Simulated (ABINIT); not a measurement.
# CaF2 (Fluorite): G0W0 in ABINIT against the exchange cutoff, part 2 of 2

Wanted: the cheapest exchange cutoff that holds the gap of CaF2 (Fluorite).

ABINIT 10.8.3; LDA and many-body steps on it, plane waves. Known limits of the many-body steps: not at the basis limit; coarse k mesh.

So far. Step 2 (Screening, 4×4×4 mesh, 28 bands, screening to 106.1 eV): Local fields lower ε∞ by 6 %. On a Γ-centred mesh this coarse the value itself is usually too large, while a short band sum pulls it down.

## Step 5: 14.4 Ha

Level of this step: G0W0 on LDA, plane waves, norm-conserving pseudopotentials (ABINIT).

The self-energy is evaluated for the states that the input lists, and the levels follow from it, in one-shot runs by the linearised quasiparticle equation.

run.abi reads:

```
acell 3*1.0 Angstrom
rprim 
  0.000000000000 2.731000000000 2.731000000000
  2.731000000000 0.000000000000 2.731000000000
  2.731000000000 2.731000000000 -0.000000000000
ntypat 2
znucl 20 9
natom 3
typat 1 2 2
xred 
  0.000000000000 0.000000000000 0.000000000000
  0.250000000000 0.250000000000 0.250000000000
  0.750000000000 0.750000000000 0.750000000000
pp_dirpath "pseudos"
pseudos "Ca.upf, F.upf"
ecut 36
ngkpt 4 4 4
nshiftk 1
shiftk 0 0 0
kptopt 1
chksymbreak 0
istwfk *1
occopt 1
irdwfk 1
optdriver 4
nband 28
gwcalctyp 0
ecutsigx 14.4
symsigma 1
nkptgw 2
kptgw 
  0.5000000000 0.5000000000 0.0000000000
  0.0000000000 0.0000000000 0.0000000000
bdgw 
  10 14
  10 15
ecuteps 3.9
irdscr 1
ppmodel 1
indata_prefix "in"
outdata_prefix "out"
tmpdata_prefix "tmp"
```

On the command line:

```sh
OMP_NUM_THREADS=1 mpirun -n 4 abinit run.abi > log
```

The program printed:

```text
.Version 10.8.3 of ABINIT. v10.8.2 released Aug 2026.

 Symmetries : space group Fm -3 m (#225); Bravais cF (face-center cubic)
[... echo of the input left out ...]
== DATASET  1 ==================================================================
-   mpi_nproc: 4, omp_nthreads: 1 (-1 if OMP is not activated)

--- !DatasetInfo
iteration_state: {dtset: 1, }
dimensions: {natom: 3, nkpt: 8, mband: 28, nsppol: 1, nspinor: 1, nspden: 1, mpw: 2874, }
cutoff_energies: {ecut:  36.0, pawecutdg:  -1.0, }
[...]
Band     E0 <VxcDFT>   SigX SigC(E0)      Z dSigC/dE  Sig(E)    E-E0       E
[...]
14   9.815 -14.791  -7.062  -2.815   0.878  -0.139 -10.477   4.314  14.129
       15   9.815 -14.791  -7.062  -2.815   0.878  -0.139 -10.477   4.314  14.129

== END DATASET(S) ==============================================================
================================================================================

 -outvars: echo values of variables after computation  --------
           etotal      0.0000000000E+00
            nband          28
             nkpt           8
          spgroup         225
 [... the other variables as echoed above ...]

 Calculation completed.
```

Run time: 3 s. Hardware: 4 MPI ranks of Arm Neoverse V1, shared host; peak memory 0.12 GiB; 12 s of CPU time.

This step gave:

* G0W0 gap on the points computed: 10.63 eV
* starting gap on the mesh: 6.948 eV
* k of the valence top: 0.5, 0.5, 0
* k of the conduction bottom: 0, 0, 0
* least direct G0W0 gap on the computed points: 10.94 eV

The gap on the mesh goes from 6.95 eV to 10.63 eV, a correction of +3.68 eV.

## Step 6: 25.2 Ha

Changes to run.abi since step 5:

```diff
@@ -27,3 +27,3 @@
 gwcalctyp 0
-ecutsigx 14.4
+ecutsigx 25.2
 symsigma 1
```

The program printed:

```text
.Version 10.8.3 of ABINIT. v10.8.2 released Aug 2026.

 Symmetries : space group Fm -3 m (#225); Bravais cF (face-center cubic)
[... echo of the input left out ...]
== DATASET  1 ==================================================================
-   mpi_nproc: 4, omp_nthreads: 1 (-1 if OMP is not activated)

--- !DatasetInfo
iteration_state: {dtset: 1, }
dimensions: {natom: 3, nkpt: 8, mband: 28, nsppol: 1, nspinor: 1, nspden: 1, mpw: 2874, }
cutoff_energies: {ecut:  36.0, pawecutdg:  -1.0, }
[...]
Band     E0 <VxcDFT>   SigX SigC(E0)      Z dSigC/dE  Sig(E)    E-E0       E
[...]
14   9.815 -14.791  -7.129  -2.815   0.878  -0.139 -10.536   4.256  14.070
       15   9.815 -14.791  -7.129  -2.815   0.878  -0.139 -10.536   4.256  14.070

== END DATASET(S) ==============================================================
================================================================================

 -outvars: echo values of variables after computation  --------
           etotal      0.0000000000E+00
            nband          28
             nkpt           8
          spgroup         225
 [... the other variables as echoed above ...]

 Calculation completed.
```

Wall time 3.3 s (4 MPI ranks); peak memory 0.54 GiB; 13 s of CPU time.

Numbers from this step:

- G0W0 gap on the points computed: 10.90 eV
- starting gap on the mesh: 6.948 eV
- k of the valence top: 0.5, 0.5, 0
- k of the conduction bottom: 0, 0, 0
- least direct G0W0 gap on the computed points: 11.20 eV

Against the run before, the gap moves by +0.270 eV.

## Step 7: 36 Ha

Changes to run.abi since step 6:

```diff
@@ -27,3 +27,3 @@
 gwcalctyp 0
-ecutsigx 25.2
+ecutsigx 36
 symsigma 1
```

The program printed:

```text
.Version 10.8.3 of ABINIT. v10.8.2 released Aug 2026.

 Symmetries : space group Fm -3 m (#225); Bravais cF (face-center cubic)
[... echo of the input left out ...]
== DATASET  1 ==================================================================
-   mpi_nproc: 4, omp_nthreads: 1 (-1 if OMP is not activated)

--- !DatasetInfo
iteration_state: {dtset: 1, }
dimensions: {natom: 3, nkpt: 8, mband: 28, nsppol: 1, nspinor: 1, nspden: 1, mpw: 2874, }
cutoff_energies: {ecut:  36.0, pawecutdg:  -1.0, }
[...]
Band     E0 <VxcDFT>   SigX SigC(E0)      Z dSigC/dE  Sig(E)    E-E0       E
[...]
14   9.815 -14.791  -7.132  -2.815   0.878  -0.139 -10.539   4.252  14.067
       15   9.815 -14.791  -7.132  -2.815   0.878  -0.139 -10.539   4.252  14.067

== END DATASET(S) ==============================================================
================================================================================

 -outvars: echo values of variables after computation  --------
           etotal      0.0000000000E+00
            nband          28
             nkpt           8
          spgroup         225
 [... the other variables as echoed above ...]

 Calculation completed.
```

Wall time 3.3 s (4 MPI ranks); peak memory 0.55 GiB; 13 s of CPU time.

Numbers from this step:

- G0W0 gap on the points computed: 10.94 eV
- starting gap on the mesh: 6.948 eV
- k of the valence top: 0.5, 0.5, 0
- k of the conduction bottom: 0, 0, 0
- least direct G0W0 gap on the computed points: 11.24 eV

Against the run before, the gap moves by +0.042 eV.

## Step 8: Side by side

Times are wall times on 4 MPI ranks of Arm Neoverse V1, shared host, good to a factor of about two. A run's time includes the screening step that it read.

```
    run   mesh  bands  screening cutoff (eV)  DFT gap (eV)  gap on the mesh (eV)  direct (eV)  ε∞ used   time
 3.6 Ha  4×4×4     28                  106.1         6.948                 8.526        8.931     2.18  7.4 s
 7.2 Ha  4×4×4     28                  106.1         6.948                 9.796       10.150     2.18  7.6 s
14.4 Ha  4×4×4     28                  106.1         6.948                10.626       10.939     2.18  7.6 s
25.2 Ha  4×4×4     28                  106.1         6.948                10.896       11.199     2.18  7.9 s
  36 Ha  4×4×4     28                  106.1         6.948                10.938       11.238     2.18  7.9 s
```

## Step 9: Results

```yaml
3p6_ha: 8.526 eV
7p2_ha: 9.796 eV
14p4_ha: 10.626 eV
25p2_ha: 10.896 eV
36_ha: 10.938 eV
known_limits: not at the basis limit; coarse k mesh
```

What this shows: The setting moved: exchange cutoff. From 3.6 Ha to 36 Ha the gap moves by +2.41 eV. The last step still moves it by +0.042 eV. Bands and screening cutoff are coupled, so a series along one setting does not show full convergence. Below the screening cutoff the correlation part is cut too. Bands and cutoff are finite, so the gap is not at the basis limit. The miss can reach some tenths of an eV and take either sign; the mesh is an error of its own. In the G0W0 runs levels were corrected at 2 k points alone, so a gap called «on the mesh» is the least over those, and an edge elsewhere would be missed. The 4×4×4 mesh is coarse for this cell, which bears on the long-range parts of exchange and screening.

[Paths, hosts, dates, memory and timing lines, banners, echoed tables and standing remarks are left out of the program output.]

[Logs are printed without paths, hosts, clocks, repeated set-up lines and the standing remarks that a program may print on its own settings, such as how far it seeks lower states.]

[Runs of the session that timed out or met a known fault of the program may be left out.]

[Hosts, paths, dates, database ids (printed as entryN), source tags and the programs' standing remarks are cut or masked in the printed files.]

[G0W0 gaps are taken among the corrected bands and points alone; a level outside them can change the order at an edge.]

[Where the unnamed code stands beside ABINIT at settings called matched, ABINIT's density can come from a denser mesh and the files from another edition; pairs whose starting gaps differed by over 0.03 eV were left out, so agreement reads better than it is.]
